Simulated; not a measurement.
**Collinear magnetic orders of CoTe2 (Mattagamite)**

Does CoTe2 (Mattagamite) prefer parallel or opposed moments?

Calculated with an electronic-structure code; PBE with U = 3.5 eV on Co d; plane-wave spin-polarised DFT, collinear, PAW, self-consistent single point; PAW set soft_1.

Report form: the programs' logs are mostly left out.

The database entry behind the starting cell is an old determination (1938), so it need not match the best structure at ambient conditions.

## 1. Starting point

Symmetry: Pnnm, No. 58, orthorhombic system. The conventional cell has a = 5.301 Å, b = 6.298 Å, c = 3.882 Å, α = 90.00°, β = 90.00°, γ = 90.00°. Nearest to Co lie 6 Te at 2.55 to 2.60 Å. Nearest to Te lie 3 Co at 2.55 to 2.60 Å and 1 Te at 2.92 Å. Farther neighbours and most contacts between anions are not listed.

## 2. Order 1, typed as ferro ++

A self-consistent run from these starting moments shows which magnetic state they lead to.

All moments start parallel, the simplest order.

input.yaml reads:

```yaml
crystal:
  lattice:
    - [5.301, 0.0, 0.0]
    - [0.0, 6.298, 0.0]
    - [0.0, 0.0, 3.882]
  atoms:
    - { symbol: Co, position: [0.0, 0.0, 0.0], spin: 3.0 }
    - { symbol: Co, position: [0.5, 0.5, 0.5], spin: 3.0 }
    - { symbol: Te, position: [0.22, 0.36, 0.0] }
    - { symbol: Te, position: [0.28, 0.86, 0.5] }
    - { symbol: Te, position: [0.78, 0.64, 0.0] }
    - { symbol: Te, position: [0.72, 0.14, 0.5] }
magnetization:
  spin_polarized: true
kpoints:
  mp_grid: { grid: [6, 6, 6] }
hamiltonian:
  xc: pbe
  hubbard:
    sites: [{ species: Co, l: d, u_eff: 3.5 }]
    projectors: ortho-atomic
  pseudopotentials: { kind: paw, paw: { folder: soft_1 } }
scf:
  occupations: { method: fermi_dirac, width: 0.05 }
checkpoint:
  write: ground.run
  compress: false
  write_wavefunctions: false
  write_every: 100000
```

Command:

```bash
$ dft run input.yaml --threads 4 --pin off --max-ram 15360MiB --backend cpu --events-out ev --progress --plain --runs-dir out
```

Run time: 2.9 min. Hardware: 4 threads of Arm Neoverse V1, shared host; peak memory 2.1 GiB.

Site moment by atom:

| atom | site moment (μB) |
| --- | --- |
| Co1 | 1.27 |
| Co2 | 1.27 |
| Te3 | -0.07 |
| Te4 | -0.07 |
| Te5 | -0.07 |
| Te6 | -0.07 |

The run ends ferromagnetic, with moments up to 1.27 μB.

## 3. Order 2, typed as antiferro +−

Now an order with opposed moments, at the same cutoff and smearing.

The shells start from the occupation matrices of the lowest run so far, in the hope that the orders share one orbital state.

input.yaml reads:

```yaml
crystal:
  lattice:
    - [5.301, 0.0, 0.0]
    - [0.0, 6.298, 0.0]
    - [0.0, 0.0, 3.882]
  atoms:
    - { symbol: Co, position: [0.0, 0.0, 0.0], spin: 3.0 }
    - { symbol: Co, position: [0.5, 0.5, 0.5], spin: -3.0 }
    - { symbol: Te, position: [0.22, 0.36, 0.0] }
    - { symbol: Te, position: [0.28, 0.86, 0.5] }
    - { symbol: Te, position: [0.78, 0.64, 0.0] }
    - { symbol: Te, position: [0.72, 0.14, 0.5] }
magnetization:
  spin_polarized: true
kpoints:
  mp_grid: { grid: [6, 6, 6] }
hamiltonian:
  xc: pbe
  hubbard:
    occupation_matrices:
      a0_more:
        matrix:
          - [0.9361, 0.0, 0.0, -0.0248, 0.0358]
          - [0.0, 0.9072, 0.0256, 0.0, 0.0]
          - [0.0, 0.0256, 0.9383, 0.0, 0.0]
          - [-0.0248, 0.0, 0.0, 0.937, 0.0243]
          - [0.0358, 0.0, 0.0, 0.0243, 0.9215]
      a0_less:
        matrix:
          - [0.8175, 0.0, 0.0, -0.1469, 0.2209]
          - [0.0, 0.4105, 0.2723, 0.0, 0.0]
          - [0.0, 0.2723, 0.7753, 0.0, 0.0]
          - [-0.1469, 0.0, 0.0, 0.7648, 0.2157]
          - [0.2209, 0.0, 0.0, 0.2157, 0.6089]
      a1_more:
        matrix:
          - [0.9361, 0.0, 0.0, -0.0248, -0.0358]
          - [0.0, 0.9072, -0.0256, 0.0, 0.0]
          - [0.0, -0.0256, 0.9383, 0.0, 0.0]
          - [-0.0248, 0.0, 0.0, 0.937, -0.0243]
          - [-0.0358, 0.0, 0.0, -0.0243, 0.9215]
      a1_less:
        matrix:
          - [0.8175, 0.0, 0.0, -0.1469, -0.2209]
          - [0.0, 0.4105, -0.2723, 0.0, 0.0]
          - [0.0, -0.2723, 0.7753, 0.0, 0.0]
          - [-0.1469, 0.0, 0.0, 0.7648, -0.2157]
          - [-0.2209, 0.0, 0.0, -0.2157, 0.6089]
    sites:
      - { site: 0, l: d, u_eff: 3.5, starting_ns: [{ spin: up, occupation_matrix: a0_more }, { spin: down, occupation_matrix: a0_less }] }
      - { site: 1, l: d, u_eff: 3.5, starting_ns: [{ spin: up, occupation_matrix: a1_less }, { spin: down, occupation_matrix: a1_more }] }
    projectors: ortho-atomic
  pseudopotentials: { kind: paw, paw: { folder: soft_1 } }
scf:
  occupations: { method: fermi_dirac, width: 0.05 }
  lower_state_search: "off"
checkpoint:
  write: ground.run
  compress: false
  write_wavefunctions: false
  write_every: 100000
output:
  write_density: true
  write_potential: true
  elf: true
  volumetric_format: npy
```

Wall time 43 s (4 threads); peak memory 1.3 GiB.

Site moment by atom:

```csv
atom,site moment (μB)
Co1,1.22
Co2,-1.22
Te3,0.02
Te4,-0.02
Te5,0.02
Te6,-0.02
```

The run ends antiferromagnetic, with moments up to 1.22 μB, 47.1 meV an atom above the first run in free energy.

Spin density in the ab plane at fractional z = 0.000, with atoms of Co and Te within 0.2 Å of it.

Values in e/Å³, 17 rows by 15 columns, each cell a mean:
```
1.9 0.5 0.1 0.0 0.0 0.0 0.0 0.0 0.0 0.0 0.0 0.0 0.0 0.1 1.1
0.2 0.0 0.0 0.0 0.0 0.0 0.0 0.0 0.0 0.0 0.0 0.0 0.0 0.1 0.3
0.0 0.0 0.0 0.0 0.0 0.0 0.0 0.0 0.0 0.0 0.0 0.0 0.0 0.0 0.0
0.0 0.0 0.0 0.0 0.0 0.0 0.0 0.0 0.0 0.0 0.0 0.0 0.0 0.0 0.0
0.0 0.0 0.0 0.0 0.0 0.0 0.0 0.0 0.0 0.0 0.0 0.0 0.0 0.0 0.0
0.0 0.0 0.0 0.0 0.0 0.0 0.0 0.0 0.0 0.0 0.0 0.0 0.0 0.0 0.0
0.0 0.0 0.0 0.0 0.0 0.0 0.0 0.0 0.0 0.0 0.0 0.0 0.0 0.0 0.0
0.0 0.0 0.0 0.0 0.0 0.0 0.0 0.0 0.0 0.0 0.0 0.0 0.0 0.0 0.0
0.0 0.0 0.0 0.0 0.0 0.0 0.0 0.0 0.0 0.0 0.0 0.0 0.0 0.0 0.0
0.0 0.0 0.0 0.0 0.0 0.0 0.0 0.0 0.0 0.0 0.0 0.0 0.0 0.0 0.0
0.0 0.0 0.0 0.0 0.0 0.0 0.0 0.0 0.0 0.0 0.0 0.0 0.0 0.0 0.0
0.0 0.0 0.0 0.0 0.0 0.0 0.0 0.0 0.0 0.0 0.0 0.0 0.0 0.0 0.0
0.0 0.0 0.0 0.0 0.0 0.0 0.0 0.0 0.0 0.0 0.0 0.0 0.0 0.0 0.0
0.0 0.0 0.0 0.0 0.0 0.0 0.0 0.0 0.0 0.0 0.0 0.0 0.0 0.0 0.0
0.1 0.1 0.0 0.0 0.0 0.0 0.0 0.0 0.0 0.0 0.0 0.0 0.0 0.0 0.0
0.9 0.3 0.0 0.0 0.0 0.0 0.0 0.0 0.0 0.0 0.0 0.0 0.0 0.1 0.4
3.3 0.8 0.0 0.0 0.0 0.0 0.0 0.0 0.0 0.0 0.0 0.0 0.0 0.2 1.9
```
Columns run along a (5.3 Å), rows up along b (6.3 Å). Atoms in or near the plane, at fractional coordinates: Co at (0.00, 0.00), Te at (0.22, 0.36), Te at (0.78, 0.64).

Valence density in the ab plane at fractional z = 0.000, with atoms of Co and Te within 0.2 Å of it. It is the smooth field of the valence electrons, not physical close to the nuclei.

Values in e/Å³, 17 rows by 15 columns, each cell a mean:
```
24  8  1  0  0  0  0  0  0  0  0  0  0  3 14
 3  2  0  0  0  0  0  0  0  0  0  0  0  1  2
 0  0  0  0  0  0  0  0  0  0  0  0  0  0  0
 0  0  0  0  0  0  0  0  0  0  1  1  1  1  0
 0  0  0  0  0  0  0  0  0  1  2  6  6  2  1
 0  0  0  0  0  0  0  0  0  1  5 14 14  5  1
 0  0  0  0  0  0  0  0  0  1  5 12 12  4  1
 0  0  0  0  0  0  0  0  0  0  1  4  3  1  1
 0  1  1  1  1  1  0  0  0  0  0  1  1  0  0
 0  1  5  9  6  1  0  0  0  0  0  0  0  0  0
 0  2  9 17 11  2  1  0  0  0  0  0  0  0  0
 0  1  6 11  7  2  0  0  0  0  0  0  0  0  0
 0  1  2  3  2  1  0  0  0  0  0  0  0  0  0
 0  0  1  1  0  0  0  0  0  0  0  0  0  0  0
 1  1  0  0  0  0  0  0  0  0  0  0  0  0  1
10  4  1  0  0  0  0  0  0  0  0  0  0  2  7
40 12  2  0  0  0  0  0  0  0  0  0  1  4 24
```
Columns run along a (5.3 Å), rows up along b (6.3 Å). Atoms in or near the plane, at fractional coordinates: Co at (0.00, 0.00), Te at (0.22, 0.36), Te at (0.78, 0.64).

ELF in the ab plane at fractional z = 0.000, with atoms of Co and Te within 0.2 Å of it. It is the smooth field of the valence electrons, not physical close to the nuclei.

Ten even steps from '0' (0.03) to '9' (0.73), each cell a mean:
```
853221000012236
432221000134322
222211001367753
421100003665677
620000025642246
631000025520025
643331125520025
876665324653347
865456522566668
752015641245556
640003641001125
641014641000014
775446530000014
467776310011122
224663100012223
532221000012235
963221000012248
```
Columns run along a (5.3 Å), rows up along b (6.3 Å). Atoms in or near the plane, at fractional coordinates: Co at (0.00, 0.00), Te at (0.22, 0.36), Te at (0.78, 0.64).

## 4. Order 3, typed as antiferro q=(1/2,1/2,0) +−+−

Wavevectors q are in fractions of the reciprocal vectors of the first cell as typed.

To compare like with like, the orbital state of the lowest run so far is carried over.

The cell is doubled to 12 atoms to hold this order.

input.yaml: that of step 3 with these lines changed.

```diff
@@ -2,4 +2,4 @@
   lattice:
-    - [5.301, 0.0, 0.0]
-    - [0.0, 6.298, 0.0]
+    - [10.602, 0.0, 0.0]
+    - [5.301, 6.298, 0.0]
     - [0.0, 0.0, 3.882]
@@ -7,7 +7,13 @@
     - { symbol: Co, position: [0.0, 0.0, 0.0], spin: 3.0 }
+    - { symbol: Co, position: [0.5, 0.0, 0.0], spin: -3.0 }
+    - { symbol: Co, position: [0.0, 0.5, 0.5], spin: 3.0 }
     - { symbol: Co, position: [0.5, 0.5, 0.5], spin: -3.0 }
-    - { symbol: Te, position: [0.22, 0.36, 0.0] }
-    - { symbol: Te, position: [0.28, 0.86, 0.5] }
-    - { symbol: Te, position: [0.78, 0.64, 0.0] }
-    - { symbol: Te, position: [0.72, 0.14, 0.5] }
+    - { symbol: Te, position: [0.93, 0.36, 0.0] }
+    - { symbol: Te, position: [0.43, 0.36, 0.0] }
+    - { symbol: Te, position: [0.71, 0.86, 0.5] }
+    - { symbol: Te, position: [0.21, 0.86, 0.5] }
+    - { symbol: Te, position: [0.07, 0.64, 0.0] }
+    - { symbol: Te, position: [0.57, 0.64, 0.0] }
+    - { symbol: Te, position: [0.29, 0.14, 0.5] }
+    - { symbol: Te, position: [0.79, 0.14, 0.5] }
 magnetization:
@@ -15,3 +21,3 @@
 kpoints:
-  mp_grid: { grid: [6, 6, 6] }
+  mp_grid: { grid: [3, 6, 6] }
 hamiltonian:
@@ -50,3 +56,5 @@
       - { site: 0, l: d, u_eff: 3.5, starting_ns: [{ spin: up, occupation_matrix: a0_more }, { spin: down, occupation_matrix: a0_less }] }
-      - { site: 1, l: d, u_eff: 3.5, starting_ns: [{ spin: up, occupation_matrix: a1_less }, { spin: down, occupation_matrix: a1_more }] }
+      - { site: 1, l: d, u_eff: 3.5, starting_ns: [{ spin: up, occupation_matrix: a0_less }, { spin: down, occupation_matrix: a0_more }] }
+      - { site: 2, l: d, u_eff: 3.5, starting_ns: [{ spin: up, occupation_matrix: a1_more }, { spin: down, occupation_matrix: a1_less }] }
+      - { site: 3, l: d, u_eff: 3.5, starting_ns: [{ spin: up, occupation_matrix: a1_less }, { spin: down, occupation_matrix: a1_more }] }
     projectors: ortho-atomic
@@ -61,6 +69 @@
   write_every: 100000
-output:
-  write_density: true
-  write_potential: true
-  elf: true
-  volumetric_format: npy
```

The job ended after 45 s (4 threads; peak memory 2.3 GiB; 2.9 min of CPU time).

Site moment by atom:

```csv
atom,site moment (μB)
Co1,1.28
Co2,-1.28
Co3,1.14
Co4,-1.14
Te5,-0.06
Te6,0.06
Te7,0.02
Te8,-0.02
Te9,-0.06
Te10,0.06
Te11,0.02
Te12,-0.02
```

The run ends antiferromagnetic, with moments up to 1.28 μB, 38.1 meV an atom above the first run in free energy.

## 5. Order 4, typed as antiferro q=(1/2,1/2,1/2) +−+−

To compare like with like, the orbital state of the lowest run so far is carried over.

The cell is doubled to 12 atoms to hold this order.

This run holds the same structure in another cell (c 3.882 → 6.570 Å, α 90.0 → 58.7°, β 90.0 → 36.2°).

input.yaml: that of step 4 with these lines changed.

```diff
@@ -4,3 +4,3 @@
     - [5.301, 6.298, 0.0]
-    - [0.0, 0.0, 3.882]
+    - [5.301, 0.0, 3.882]
   atoms:
@@ -8,12 +8,12 @@
     - { symbol: Co, position: [0.5, 0.0, 0.0], spin: -3.0 }
-    - { symbol: Co, position: [0.0, 0.5, 0.5], spin: 3.0 }
-    - { symbol: Co, position: [0.5, 0.5, 0.5], spin: -3.0 }
+    - { symbol: Co, position: [0.75, 0.5, 0.5], spin: 3.0 }
+    - { symbol: Co, position: [0.25, 0.5, 0.5], spin: -3.0 }
     - { symbol: Te, position: [0.93, 0.36, 0.0] }
     - { symbol: Te, position: [0.43, 0.36, 0.0] }
-    - { symbol: Te, position: [0.71, 0.86, 0.5] }
-    - { symbol: Te, position: [0.21, 0.86, 0.5] }
+    - { symbol: Te, position: [0.46, 0.86, 0.5] }
+    - { symbol: Te, position: [0.96, 0.86, 0.5] }
     - { symbol: Te, position: [0.07, 0.64, 0.0] }
     - { symbol: Te, position: [0.57, 0.64, 0.0] }
-    - { symbol: Te, position: [0.29, 0.14, 0.5] }
-    - { symbol: Te, position: [0.79, 0.14, 0.5] }
+    - { symbol: Te, position: [0.04, 0.14, 0.5] }
+    - { symbol: Te, position: [0.54, 0.14, 0.5] }
 magnetization:
```

It took 51 s on 4 threads; peak memory 1.9 GiB; 3.4 min of CPU time.

The run ends antiferromagnetic, with moments up to 1.25 μB, 34.6 meV an atom above the first run in free energy.

## 6. Start 5: antiferro q=(1/2,0,0) +−+−

The shells start from the occupation matrices of the lowest run so far, in the hope that the orders share one orbital state.

The cell is doubled to 12 atoms to hold this order.

This run holds the same structure in another cell (b 8.232 → 6.298 Å, c 6.570 → 3.882 Å, α 58.7 → 90.0°, β 36.2 → 90.0°, γ 49.9 → 90.0°).

input.yaml: that of step 5 with these lines changed.

```diff
@@ -3,4 +3,4 @@
     - [10.602, 0.0, 0.0]
-    - [5.301, 6.298, 0.0]
-    - [5.301, 0.0, 3.882]
+    - [0.0, 6.298, 0.0]
+    - [0.0, 0.0, 3.882]
   atoms:
@@ -8,12 +8,12 @@
     - { symbol: Co, position: [0.5, 0.0, 0.0], spin: -3.0 }
-    - { symbol: Co, position: [0.75, 0.5, 0.5], spin: 3.0 }
-    - { symbol: Co, position: [0.25, 0.5, 0.5], spin: -3.0 }
-    - { symbol: Te, position: [0.93, 0.36, 0.0] }
-    - { symbol: Te, position: [0.43, 0.36, 0.0] }
-    - { symbol: Te, position: [0.46, 0.86, 0.5] }
-    - { symbol: Te, position: [0.96, 0.86, 0.5] }
-    - { symbol: Te, position: [0.07, 0.64, 0.0] }
-    - { symbol: Te, position: [0.57, 0.64, 0.0] }
-    - { symbol: Te, position: [0.04, 0.14, 0.5] }
-    - { symbol: Te, position: [0.54, 0.14, 0.5] }
+    - { symbol: Co, position: [0.25, 0.5, 0.5], spin: 3.0 }
+    - { symbol: Co, position: [0.75, 0.5, 0.5], spin: -3.0 }
+    - { symbol: Te, position: [0.11, 0.36, 0.0] }
+    - { symbol: Te, position: [0.61, 0.36, 0.0] }
+    - { symbol: Te, position: [0.14, 0.86, 0.5] }
+    - { symbol: Te, position: [0.64, 0.86, 0.5] }
+    - { symbol: Te, position: [0.39, 0.64, 0.0] }
+    - { symbol: Te, position: [0.89, 0.64, 0.0] }
+    - { symbol: Te, position: [0.36, 0.14, 0.5] }
+    - { symbol: Te, position: [0.86, 0.14, 0.5] }
 magnetization:
```

Wall time 55 s (4 threads); peak memory 1.9 GiB; 3.6 min of CPU time.

The run ends antiferromagnetic, with moments up to 1.22 μB, 32.1 meV an atom above the first run in free energy.

## 7. Start 6: antiferro q=(1/2,0,1/2) +−+−

The shells start from the occupation matrices of the lowest run so far, in the hope that the orders share one orbital state.

The cell is doubled to 12 atoms to hold this order.

This run holds the same structure in another cell (c 3.882 → 6.570 Å, β 90.0 → 36.2°).

input.yaml: that of step 6 with these lines changed.

```diff
@@ -4,3 +4,3 @@
     - [0.0, 6.298, 0.0]
-    - [0.0, 0.0, 3.882]
+    - [5.301, 0.0, 3.882]
   atoms:
@@ -8,12 +8,12 @@
     - { symbol: Co, position: [0.5, 0.0, 0.0], spin: -3.0 }
-    - { symbol: Co, position: [0.25, 0.5, 0.5], spin: 3.0 }
-    - { symbol: Co, position: [0.75, 0.5, 0.5], spin: -3.0 }
+    - { symbol: Co, position: [0.0, 0.5, 0.5], spin: 3.0 }
+    - { symbol: Co, position: [0.5, 0.5, 0.5], spin: -3.0 }
     - { symbol: Te, position: [0.11, 0.36, 0.0] }
     - { symbol: Te, position: [0.61, 0.36, 0.0] }
-    - { symbol: Te, position: [0.14, 0.86, 0.5] }
-    - { symbol: Te, position: [0.64, 0.86, 0.5] }
+    - { symbol: Te, position: [0.89, 0.86, 0.5] }
+    - { symbol: Te, position: [0.39, 0.86, 0.5] }
     - { symbol: Te, position: [0.39, 0.64, 0.0] }
     - { symbol: Te, position: [0.89, 0.64, 0.0] }
-    - { symbol: Te, position: [0.36, 0.14, 0.5] }
-    - { symbol: Te, position: [0.86, 0.14, 0.5] }
+    - { symbol: Te, position: [0.11, 0.14, 0.5] }
+    - { symbol: Te, position: [0.61, 0.14, 0.5] }
 magnetization:
```

The job ended after 41 s (4 threads; peak memory 2.3 GiB; 2.7 min of CPU time).

The run ends antiferromagnetic, with moments up to 1.26 μB, 40.5 meV an atom above the first run in free energy.

## 8. The states side by side

Lowest of the starts tried; no proof of the ground state. Ranking, by row:

```
                   typed order        final state  order kept  energy over the lowest (meV an atom)  energy (meV a magnetic atom)  largest moment (μB)  net moment (μB a cell)  atoms
                      ferro ++      ferromagnetic         yes                                     0                             0                1.265                   2.001      6
    antiferro q=(1/2,0,0) +-+-  antiferromagnetic         yes                                 32.08                         96.24                1.222                       0     12
antiferro q=(1/2,1/2,1/2) +-+-  antiferromagnetic         yes                                  34.6                         103.8                1.247                       0     12
  antiferro q=(1/2,1/2,0) +-+-  antiferromagnetic         yes                                 38.11                         114.3                 1.28                       0     12
  antiferro q=(1/2,0,1/2) +-+-  antiferromagnetic         yes                                 40.49                         121.5                1.258                       0     12
                  antiferro +-  antiferromagnetic         yes                                 47.08                         141.3                1.221                       0      6
```

## 9. Do the couplings give these energies?

Couplings from a run on the lowest state (constrained moments), the nearest shells, then any above a tenth of the largest J:

```csv
pair,distance (Å),mean J (meV),range within the shell (meV)
Co–Co,3.88,6.05,0
Co–Co,4.55,6.31,0
Co–Co,5.30,0.436,0
Co–Co,6.30,0.509,0
Co–Co,6.57,1.67,0
Co–Co,7.13,0.359,0
Co–Co,7.40,1.67,0
Co–Co,7.76,3.19,0
Co–Co,8.23,1.11,2.1
```

With E = −Σ J e·e over ordered pairs, summed pair by pair out to 11.41 Å, the orders cost (meV a magnetic atom):

| typed order | self-consistent | from the couplings |
| --- | --- | --- |
| ferro ++ | 0.0 | 0.0 |
| antiferro q=(1/2,0,0) +-+- | 96.2 | 81.5 |
| antiferro q=(1/2,1/2,1/2) +-+- | 103.8 | 86.0 |
| antiferro q=(1/2,1/2,0) +-+- | 114.3 | 85.9 |
| antiferro q=(1/2,0,1/2) +-+- | 121.5 | 102.8 |
| antiferro +- | 141.3 | 110.7 |

## 10. Outcome

- lowest state found: ferromagnetic (typed ferro ++)
- largest site moment in that state: 1.27 μB
- net moment a cell in that state: 2 μB
- next state: antiferromagnetic, 96.2 meV a magnetic atom higher

In words: Of the runs that finished, the ferromagnetic state from the start «ferro ++» lies lowest, with moments up to 1.27 μB, 96 meV a magnetic atom below the next, an antiferromagnetic state. The couplings rank the orders otherwise than the self-consistent runs; why was not tested.

Caveats: Only free energies at a smearing of 0.05 eV are compared; with states at the Fermi level the differences shift at zero width. Only 6 distinct collinear end states were compared; further patterns, canted and longer-period orders are not in the ranking. The cell is a database entry; whether it is the phase that this substance takes at low temperature was not checked, so the results belong to this structure alone. This state has no gap, for one spin at least. Whether the real crystal is a metal was not checked: correlation or a distortion that this level or cell lacks can open a gap in such compounds, and a U can create order in a metal.

[Logs and program files are shortened in this print: banners, set-up blocks, solver, clock and traceback lines can be left out without a mark of their own.]

[Logs are printed without paths, hosts, clocks, repeated set-up lines and the standing remarks that a program may print on its own settings, such as how far it seeks lower states.]

[Hosts, paths, dates, database ids (printed as entryN), source tags and the programs' standing remarks are cut or masked in the printed files.]

[Where a cell is said to come from a database of computed structures, the database is the Materials Project.]
